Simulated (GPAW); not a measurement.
## Near-edge structure at the Cl K edge of RbCl (Pm-3m)

What does one-electron theory with a core hole give for the Cl K edge of RbCl (Pm-3m)?

Main program and level: GPAW 26.7.0; X-ray absorption from dipole matrix elements to empty bands, plane-wave PAW LDA.

## 1. The starting structure

It takes space group Pm-3m (No. 221, cubic). The conventional cell has a = 3.740 Å, b = 3.740 Å, c = 3.740 Å, α = 90.00°, β = 90.00°, γ = 90.00°. Nearest to Rb lie 8 Cl at 3.24 Å. Nearest to Cl lie 8 Rb at 3.24 Å. Farther neighbours and most contacts between anions are not listed.

Coordinates:

```cif
data_structure
_symmetry_space_group_name_H-M 'Pm-3m'
_symmetry_Int_Tables_number 221
_cell_length_a 3.7400
_cell_length_b 3.7400
_cell_length_c 3.7400
_cell_angle_alpha 90.000
_cell_angle_beta 90.000
_cell_angle_gamma 90.000
_cell_volume 52.31
loop_
_atom_site_label
_atom_site_type_symbol
_atom_site_symmetry_multiplicity
_atom_site_Wyckoff_symbol
_atom_site_fract_x
_atom_site_fract_y
_atom_site_fract_z
_atom_site_occupancy
Rb1 Rb 1 a 0.00000 0.00000 0.00000 1
Cl1 Cl 1 b 0.50000 0.50000 0.50000 1
```

## 2. Ground state of the crystal

A plain self-consistent run shows whether there is a gap, which decides the set-up of the core-hole run.

Input file scf.py:

```python
import numpy as np
from ase import Atoms
from ase.parallel import parprint, paropen
from gpaw import GPAW, PW, FermiDirac, Mixer, MixerDif, setup_paths
from gpaw.test import gen
setup_paths.insert(0, '.')
gen('Cl', name='nch1s', xcname='LDA', corehole=(1, 0, 0), write_xml=True)
from gpaw.mpi import world
world.barrier()

atoms = Atoms('RbCl',
    cell=[[3.74, 0, 0],
     [0, 3.74, 0],
     [0, 0, 3.74]],
    scaled_positions=[[0, 0, 0],
     [0.5, 0.5, 0.5]],
    pbc=True)
atoms.calc = calc = GPAW(legacy_gpaw=True, mode=PW(430), xc='LDA', setups={1: 'nch1s'},
    kpts={'size': (7, 7, 7), 'gamma': True}, occupations=FermiDirac(0.05),
    charge=0, mixer=Mixer(0.1, 5, 50), maxiter=150,
    convergence={'density': 0.0001}, txt='scf.txt')
energy = atoms.get_potential_energy() + calc.get_reference_energy()
ef = calc.get_fermi_level()
out = dict(energy=energy, fermi=ef, forces=atoms.get_forces().tolist())
parprint(f'all-electron energy {energy:.4f} eV, Fermi level {ef:.4f} eV')
ev = np.array([[calc.get_eigenvalues(k, s) for k in range(len(calc.get_ibz_k_points()))] for s in range(calc.get_number_of_spins())])
out['homo'], out['lumo'], out['counts'] = ev[ev < ef].max(), ev[ev > ef].min(), sorted(set((ev < ef).sum((0, 2)).tolist()))
out['filled'] = (ev[:, 0] < ef).sum(1).tolist()
import json
with paropen('out.json', 'w') as f:
    json.dump(out, f)
```

The run is started by

```bash
$ OMP_NUM_THREADS=1 mpirun -n 4 gpaw python scf.py
```

Numbers of over 12 decimals in the logs are rounded to 6 here.

The program printed:

```text
Input parameters:
  convergence: {density: 0.0001}
  kpts: {gamma: True,
         size: (7, 7, 7)}
  maxiter: 150
  mixer: {backend: pulay,
          beta: 0.1,
          method: separate,
          nmaxold: 5,
          weight: 50}
  mode: {ecut: 430.0,
         name: pw}
  occupations: {fixmagmom: False,
                name: fermi-dirac,
                width: 0.05}
  setups: {1: nch1s}

Initialize ...

[... PAW data sets ...]

Reference energy: -93525.886347  # eV

Spin-paired calculation

[... convergence settings ...]
Symmetries present (total): 48
  [... symmetry matrices ...]

343 k-points: 7 x 7 x 7 Monkhorst-Pack grid
20 k-points in the irreducible part of the Brillouin zone
       k-points in crystal coordinates                weights
   0:     0.00000000    0.00000000    0.00000000          1/343
   1:     0.14285714    0.00000000    0.00000000          6/343
   2:     0.14285714    0.14285714    0.00000000         12/343
   3:     0.14285714    0.14285714    0.14285714          8/343
   4:     0.28571429    0.00000000    0.00000000          6/343
   5:     0.28571429    0.14285714    0.00000000         24/343
   6:     0.28571429    0.14285714    0.14285714         24/343
   7:     0.28571429    0.28571429    0.00000000         12/343
   8:     0.28571429    0.28571429    0.14285714         24/343
   9:     0.28571429    0.28571429    0.28571429          8/343
          ...
  19:     0.42857143    0.42857143    0.42857143          8/343

Wave functions: Plane wave expansion
  Cutoff energy: 430.000 eV
  Number of coefficients (min, max): 1021, 1069
  Pulay-stress correction: 0.000000 eV/Ang^3 (de/decut=0.000000)
  Using FFTW library
  Wavefunction extrapolation:
    Improved wavefunction reuse through dual PAW basis

Occupation numbers: Fermi-Dirac:
  width: 0.0500  # eV

Eigensolver
   Davidson(niter=2)

Densities:
  Coarse grid: 18*18*18 grid
  Fine grid: 36*36*36 grid
  Total Charge: 0.000000

Density mixing:
  Method: separate
  Backend: pulay
  Linear mixing parameter: 0.1
  old densities: 5
  Width of damping distribution: 1.1
  Damping of long wavelength oscillations: 50

[... Hamiltonian set-up ...]
Number of atoms: 2
Number of atomic orbitals: 9
Number of bands in calculation: 9
Number of valence electrons: 16
Bands to converge: occupied

... initialized

Initializing position-dependent things.

Density initialized from atomic densities
Creating initial wave functions:
  9 bands from LCAO basis set

Positions:
   0 Rb     0.000000    0.000000    0.000000    ( 0.0000,  0.0000,  0.0000)
   1 Cl     1.870000    1.870000    1.870000    ( 0.0000,  0.0000,  0.0000)

Unit cell:
           periodic     x           y           z      points  spacing
  1. axis:    yes    3.740000    0.000000    0.000000    18     0.2078
  2. axis:    yes    0.000000    3.740000    0.000000    18     0.2078
  3. axis:    yes    0.000000    0.000000    3.740000    18     0.2078

  Lengths:   3.740000   3.740000   3.740000
  Angles:   90.000000  90.000000  90.000000

Effective grid spacing dv^(1/3) = 0.2078

iter:   1    -7.435457
iter:   2    -7.355114   -2.01  -1.34
iter:   3    -7.233150   -2.03  -1.43
iter:   4    -7.215915   -2.23  -1.63
iter:   5    -7.210915   -3.05  -1.84
iter:   6    -7.210538c  -4.93  -2.56
iter:   7    -7.210299c  -3.85  -2.67
iter:   8    -7.210133c  -4.68  -2.91
iter:   9    -7.210131c  -5.80  -3.45
iter:  10    -7.210129c  -6.39  -3.46
iter:  11    -7.210129c  -7.32  -4.59c
iter:  12    -7.210129c  -8.35c -4.63c

Converged after 12 iterations.

Dipole moment: (-0.000000, -0.000000, -0.000000) |e|*Ang

Energy contributions relative to reference atoms: (reference = -93525.886347)

Kinetic:         +9.749906
Potential:       -8.430824
External:        +0.000000
XC:              -8.475289
Entropy (-ST):   +0.000000
Local:           -0.053921
SIC:             +0.000000
--------------------------
Free energy:     -7.210129
Extrapolated:    -7.210129

Showing only first 2 kpts
 Kpt  Band  Eigenvalues  Occupancy
  0     6      1.98449    2.00000
  0     7      1.98449    2.00000
  0     8      7.35168    0.00000

  1     6      1.94258    2.00000
  1     7      1.94258    2.00000
  1     8      7.93660    0.00000

Fermi level: 4.25249

Gap: 5.335 eV
Transition (v -> c):
  (s=0, k=16, n=7, [0.43, 0.43, 0.00]) -> (s=0, k=0, n=8, [0.00, 0.00, 0.00])
Direct/indirect transitions are different
Direct gap: 5.367 eV
Transition at: (s=0, k=0, n=7, [0.00, 0.00, 0.00])

Forces in eV/Ang:
  0 Rb    0.00000   -0.00000    0.00000
  1 Cl    0.00000    0.00000    0.00000
Scalar-relativistic atomic LDA calculation for Cl (Chlorine, Z=17)
Core hole in 1s state (1s occupation: 2.0)
450 radial gridpoints.
|------------------------------------------------|
|------------------------------------------------|
[... the atom generator's iteration count ...]

Energy contributions:
-------------------------
Kinetic:     +461.711596
XC:           -26.712365
Potential:   -895.068763
-------------------------
Total:       -460.069532

state      eigenvalue         ekin         rmax
-----------------------------------------------
1s^2.0 :  -100.742161   137.761138        0.060
2s^2.0 :    -9.249220    21.499282        0.363
2p^6.0 :    -7.042117    20.643037        0.301
3s^2.0 :    -0.760282     3.449200        1.278
3p^5.0 :    -0.319739     2.486826        1.424
-----------------------------------------------
(units: Bohr and Hartree)

Generating PAW setup
Kinetic energy of the core from tauc = 443.785911
Cutoffs:
rc(s)=1.500
rc(p)=1.500
rc(d)=1.500
rc(vbar)=1.350
rc(comp)=1.500
rc(nct)=1.500

Kinetic energy of the core states: 442.379064
Charge: 0.0
Core electrons: 10.0
Valence electrons: 7.0
Pseudo-core charge: 0.174518
Shape function alpha=4.444
Pseudo-electron charge 7.502891
state    eigenvalue         norm
--------------------------------
3s(2) :    -0.760282     1.143215
*s    :     0.239718
3p(5) :    -0.319739     1.008389
*p    :     0.680261
*d    :     0.000000
--------------------------------

Diagonalizing with gridspacing h=0.050

state   all-electron     PAW
-------------------------------
3s:      -0.760282    -0.760987
3p:      -0.319739    -0.320416
*d:                    0.046341
*f:                    0.076040
-------------------------------
all-electron energy -93533.0965 eV, Fermi level 4.2525 eV
```

Run time: 2.6 s. Hardware: 4 MPI ranks of Arm Neoverse V2, shared host; peak memory 0.16 GiB; 10 s of CPU time.

The mesh shows a gap of 5.34 eV, so the hole is first treated in a charged cell, without the excited electron.

## 3. Spectrum without a core hole, Cl atom 2

Without a hole the spectrum is the empty density of states of the right symmetry on the absorber, weighted by matrix elements. It needs only the small cell and serves as the baseline. The data set with a hole of occupation 0 only carries the core orbital.

The absorber has 8 Rb at 3.24 Å (cubic, site symmetry m-3m).

Input file xas.py:

```python
import numpy as np
from ase import Atoms
from ase.parallel import parprint, paropen
from gpaw import GPAW, PW, FermiDirac, Mixer, MixerDif, setup_paths
from gpaw.test import gen
setup_paths.insert(0, '.')
gen('Cl', name='nch1s', xcname='LDA', corehole=(1, 0, 0), write_xml=True)
from gpaw.mpi import world
world.barrier()

atoms = Atoms('RbCl',
    cell=[[3.74, 0, 0],
     [0, 3.74, 0],
     [0, 0, 3.74]],
    scaled_positions=[[0, 0, 0],
     [0.5, 0.5, 0.5]],
    pbc=True)
atoms.calc = calc = GPAW(legacy_gpaw=True, mode=PW(430), xc='LDA', setups={1: 'nch1s'},
    kpts={'size': (7, 7, 7), 'gamma': True}, occupations=FermiDirac(0.02),
    charge=0, mixer=Mixer(0.1, 5, 50), maxiter=150,
    convergence={'density': 0.0001}, txt='scf.txt')
energy = atoms.get_potential_energy() + calc.get_reference_energy()
ef = calc.get_fermi_level()
out = dict(energy=energy, fermi=ef, forces=atoms.get_forces().tolist())
parprint(f'all-electron energy {energy:.4f} eV, Fermi level {ef:.4f} eV')
ev = np.array([[calc.get_eigenvalues(k, s) for k in range(len(calc.get_ibz_k_points()))] for s in range(calc.get_number_of_spins())])
out['homo'], out['lumo'], out['counts'] = ev[ev < ef].max(), ev[ev > ef].min(), sorted(set((ev < ef).sum((0, 2)).tolist()))
out['filled'] = (ev[:, 0] < ef).sum(1).tolist()

from ase.units import Ha
from gpaw.xas import dipole_matrix_elements
nb = int(calc.get_number_of_electrons() / 2) + 34
top = nb
nscf = calc.fixed_density(kpts={'size': (6, 6, 6), 'gamma': True},
    convergence={'eigenstates': 1.0}, txt='nscf.txt')
nscf.diagonalize_full_hamiltonian(nbands=nb)
cell = atoms.cell.array
ops = [cell.T @ U.T @ np.linalg.inv(cell.T) for U in nscf.wfs.kd.symmetry.op_scc]
filled = [8]  # bands filled in the ground state, by spin
E = np.arange(-25, 34, 0.1)
fwhm = np.interp(E, [4, 25], [0.9, 3.5])
Y, X, zero, highest = 0, 0, 1e9, 1e9
for spin in range(nscf.get_number_of_spins()):
    wfs = nscf.wfs
    A = dipole_matrix_elements(wfs.setups[1])
    eps = np.zeros((wfs.kd.nibzkpts, nb))
    d = np.zeros((3, A.shape[1], wfs.kd.nibzkpts, nb), complex)
    for kpt in wfs.kpt_u:
        if kpt.s == spin and 1 in kpt.P_ani:
            eps[kpt.k] = kpt.eps_n * Ha
            d[:, :, kpt.k] = (kpt.weight * wfs.nspins / 2) ** 0.5 * np.inner(A, kpt.P_ani[1])
    world.sum(eps)
    world.sum(d)
    T = np.einsum('amkn,bmkn->abkn', d, d.conj()).real
    T = sum(np.einsum('ai,ijkn,bj->abkn', R, T, R) for R in ops) / len(ops)
    empty = np.ones_like(eps, bool) & (np.arange(nb) >= filled[spin])
    zero, highest = min(zero, eps[empty].min()), min(highest, eps[:, top - 1].min())
    lines = [(eps, T, empty)] if spin == 0 else lines + [(eps, T, empty)]
for eps, T, empty in lines:
    f = np.einsum('aakn->akn', T).reshape(3, -1)
    x = eps.ravel() - zero
    w = np.interp(x, E, fwhm) / 2.35482
    g = np.exp(-0.5 * ((E[:, None] - x) / w) ** 2) / (w * (2 * np.pi) ** 0.5)
    Y = Y + (f * empty.ravel()) @ g.T
    X = X + (f * ~empty.ravel()) @ g.T
out.update(E=E.round(2).tolist(), xas=Y.tolist(), xes=X.tolist(), zero=zero, valid=highest - zero, nk=len(eps), nb=nb)
for i in range(0, len(E), 10):
    parprint(f'{E[i]:7.2f}', *(f'{v:10.3e}' for v in Y[:, i]))
import json
with paropen('out.json', 'w') as f:
    json.dump(out, f)
```

The run is started by

```bash
$ OMP_NUM_THREADS=1 mpirun -n 4 gpaw python xas.py
```

The program printed:

```text
Input parameters:
  convergence: {density: 0.0001}
  kpts: {gamma: True,
         size: (7, 7, 7)}
  maxiter: 150
  mixer: {backend: pulay,
          beta: 0.1,
          method: separate,
          nmaxold: 5,
          weight: 50}
  mode: {ecut: 430.0,
         name: pw}
  occupations: {fixmagmom: False,
                name: fermi-dirac,
                width: 0.02}
  setups: {1: nch1s}

Initialize ...

[...]
*p    :     0.680261
*d    :     0.000000
--------------------------------

Diagonalizing with gridspacing h=0.050

state   all-electron     PAW
-------------------------------
3s:      -0.760282    -0.760987
3p:      -0.319739    -0.320416
*d:                    0.046341
*f:                    0.076040
-------------------------------
all-electron energy -93533.0965 eV, Fermi level 4.2525 eV
[...]
32.00  1.600e-06  1.600e-06  1.600e-06
  33.00  1.282e-06  1.282e-06  1.282e-06
[key lines of the parts left out:]
Converged after 12 iterations.
Dipole moment: (-0.000000, -0.000000, -0.000000) |e|*Ang
Free energy:     -7.210129
Fermi level: 4.25249
```

The job ended after 15 s (4 MPI ranks; peak memory 0.3 GiB).

The Cl K spectrum, Cl atom 2, no core hole (energy from the lowest empty level; intensity scaled to a mean of 1 over the first 20 eV):

```csv
E (eV),intensity
-2.0,0.00
-1.5,0.00
-1.0,0.00
-0.5,0.00
0.0,0.00
0.5,0.06
1.0,0.26
1.5,0.57
2.0,0.88
2.5,1.08
3.0,1.08
3.5,1.14
4.0,1.46
4.5,2.41
5.0,3.12
5.5,2.79
6.0,1.91
6.5,1.25
7.0,0.88
7.5,0.61
8.0,0.45
8.5,0.46
9.0,0.61
9.5,0.78
10.0,0.81
10.5,0.70
11.0,0.63
11.5,0.66
12.0,0.71
12.5,0.71
13.0,0.67
13.5,0.66
14.0,0.71
14.5,0.81
15.0,0.89
15.5,0.94
16.0,0.94
16.5,0.94
17.0,0.97
17.5,1.04
18.0,1.12
18.5,1.20
19.0,1.23
19.5,1.21
20.0,1.15
20.5,1.08
21.0,1.00
21.5,0.94
22.0,0.90
22.5,0.87
23.0,0.85
23.5,0.84
24.0,0.85
24.5,0.88
25.0,0.94
25.5,0.99
26.0,1.04
26.5,1.07
27.0,1.06
27.5,1.03
28.0,0.99
28.5,0.94
29.0,0.90
29.5,0.87
```

Main maxima below 24 eV (height): 5.1 eV (3.14), 9.8 eV (0.82) and 19.1 eV (1.23). A K edge sees empty p states on the absorber.

The same matrix elements for filled bands give the Cl K emission of Cl atom 2 (ground-state approximation; energy from the lowest empty level, largest value 1):

```csv
E (eV),emission
-24.00,0.00
-23.25,0.00
-22.50,0.00
-21.75,0.00
-21.00,0.00
-20.25,0.00
-19.50,0.00
-18.75,0.00
-18.00,0.00
-17.25,0.00
-16.50,0.00
-15.75,0.00
-15.00,0.00
-14.25,0.01
-13.50,0.01
-12.75,0.00
-12.00,0.00
-11.25,0.00
-10.50,0.00
-9.75,0.00
-9.00,0.00
-8.25,0.00
-7.50,0.07
-6.75,0.62
-6.00,1.00
-5.25,0.52
-4.50,0.02
-3.75,0.00
-3.00,0.00
-2.25,0.00
-1.50,0.00
-0.75,0.00
0.00,0.00
0.75,0.00
1.50,0.00
2.25,0.00
3.00,0.00
```

Emission maxima: -5.8 eV (1.00).

## 4. Supercell without a hole, the energy reference

The photon energy needs a difference of total energies, so the cell and mesh of the coming hole run are first run without a hole.

Changes to scf.py since step 2:

```diff
@@ -10,11 +10,25 @@
 
-atoms = Atoms('RbCl',
-    cell=[[3.74, 0, 0],
-     [0, 3.74, 0],
-     [0, 0, 3.74]],
+atoms = Atoms('Rb8Cl8',
+    cell=[[7.48, 0, 0],
+     [0, 7.48, 0],
+     [0, 0, 7.48]],
     scaled_positions=[[0, 0, 0],
-     [0.5, 0.5, 0.5]],
+     [0, 0, 0.5],
+     [0, 0.5, 0],
+     [0.5, 0, 0],
+     [0, 0.5, 0.5],
+     [0.5, 0, 0.5],
+     [0.5, 0.5, 0],
+     [0.5, 0.5, 0.5],
+     [0.25, 0.25, 0.25],
+     [0.25, 0.25, 0.75],
+     [0.25, 0.75, 0.25],
+     [0.75, 0.25, 0.25],
+     [0.25, 0.75, 0.75],
+     [0.75, 0.25, 0.75],
+     [0.75, 0.75, 0.25],
+     [0.75, 0.75, 0.75]],
     pbc=True)
-atoms.calc = calc = GPAW(legacy_gpaw=True, mode=PW(430), xc='LDA', setups={1: 'nch1s'},
-    kpts={'size': (7, 7, 7), 'gamma': True}, occupations=FermiDirac(0.05),
+atoms.calc = calc = GPAW(legacy_gpaw=True, mode=PW(430), xc='LDA', setups={8: 'nch1s'},
+    kpts={'size': (3, 3, 3), 'gamma': True}, occupations=FermiDirac(0.02),
     charge=0, mixer=Mixer(0.1, 5, 50), maxiter=150,
```

The run is started by

```bash
$ OMP_NUM_THREADS=1 mpirun -n 4 gpaw python scf.py
```

The program printed:

```text
Input parameters:
  convergence: {density: 0.0001}
  kpts: {gamma: True,
         size: (3, 3, 3)}
  maxiter: 150
  mixer: {backend: pulay,
          beta: 0.1,
          method: separate,
          nmaxold: 5,
          weight: 50}
  mode: {ecut: 430.0,
         name: pw}
  occupations: {fixmagmom: False,
                name: fermi-dirac,
                width: 0.02}
  setups: {8: nch1s}

Initialize ...

[...]
3s(2) :    -0.760282     1.143215
*s    :     0.239718
3p(5) :    -0.319739     1.008389
*p    :     0.680261
*d    :     0.000000
--------------------------------

Diagonalizing with gridspacing h=0.050

state   all-electron     PAW
-------------------------------
3s:      -0.760282    -0.760987
3p:      -0.319739    -0.320416
*d:                    0.046341
*f:                    0.076040
-------------------------------
all-electron energy -748264.7706 eV, Fermi level 4.2525 eV
[key lines of the parts left out:]
Converged after 11 iterations.
Dipole moment: (0.000000, 0.000000, 0.000000) |e|*Ang
Free energy:    -57.679880
Fermi level: 4.25249
```

It took 17 s on 4 MPI ranks; peak memory 0.27 GiB.

Reference energy: -748264.771 eV with the cores included.

[end of part 1 of 3]

[Banner, clock and machine lines of the logs are left out without a mark of their own.]

[Logs are printed without paths, hosts, clocks, repeated set-up lines and the standing remarks that a program may print on its own settings, such as how far it seeks lower states.]

[Hosts, paths, dates, database ids (printed as entryN), source tags and the programs' standing remarks are cut or masked in the printed files.]

[Lists of maxima count a maximum above −3 eV only where it reaches 4 % of the highest in the window and stands out from its surroundings by 2 % of it (1.5 % where it reaches 55 %); shoulders and weaker maxima are passed over, and of the rest the first, up to two pre-edge ones and the few strongest are named.]
